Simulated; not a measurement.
# Direct or indirect: AlP (F-43m)

```yaml
crystal:
  lattice:
    - [0.00000, 2.72550, 2.72550]
    - [2.72550, 0.00000, 2.72550]
    - [2.72550, 2.72550, 0.00000]
  atoms:
    - { symbol: P, position: [0.75000, 0.75000, 0.75000] }
    - { symbol: Al, position: [0.00000, 0.00000, 0.00000] }
```

Method: PBE, independent particles, without spin-orbit coupling, line width 0.2 eV (Gaussian). The band structure gives a fundamental gap of 1.57 eV. The spectrum of vertical transitions near the edge:

```
E (eV)  Im ε, E ∥ xyz
  1.08           0.00
  1.26           0.00
  1.44           0.00
  1.62           0.00
  1.80           0.00
  1.98           0.00
  2.16           0.00
  2.34           0.00
  2.52           0.00
  2.70           0.00
  2.88           0.00
  3.06           0.00
  3.24           0.08
  3.42           0.71
  3.60           3.57
  3.78           9.44
  3.96          15.60
  4.14          21.88
  4.32          29.79
  4.50          35.53
```

Task: Is the gap direct or indirect, and about where do vertical transitions set in?

Result: Indirect, by the band path, whose least direct gap is 3.35 eV. The curves fit this: they stay near zero above 1.57 eV and rise only from about 3.3 eV, though a forbidden direct transition would look alike. Lines are broadened by 0.2 eV, which spreads the edge, and phonons, which would give weak absorption from the fundamental gap up, are left out.

What the underlying runs cost (PBE, AlP, 2 atoms, k-mesh 7×7×7, cutoff 420 eV), all on 2 threads of Arm Neoverse V1, shared host:

| run | dense mesh | wall time |
| --- | --- | --- |
| SCF and bands | – | 1.4 s |
| SCF and optical response | 10×10×10 | 10 s |

[Logs are printed without paths, hosts, clocks, repeated set-up lines and the standing remarks that a program may print on its own settings, such as how far it seeks lower states.]
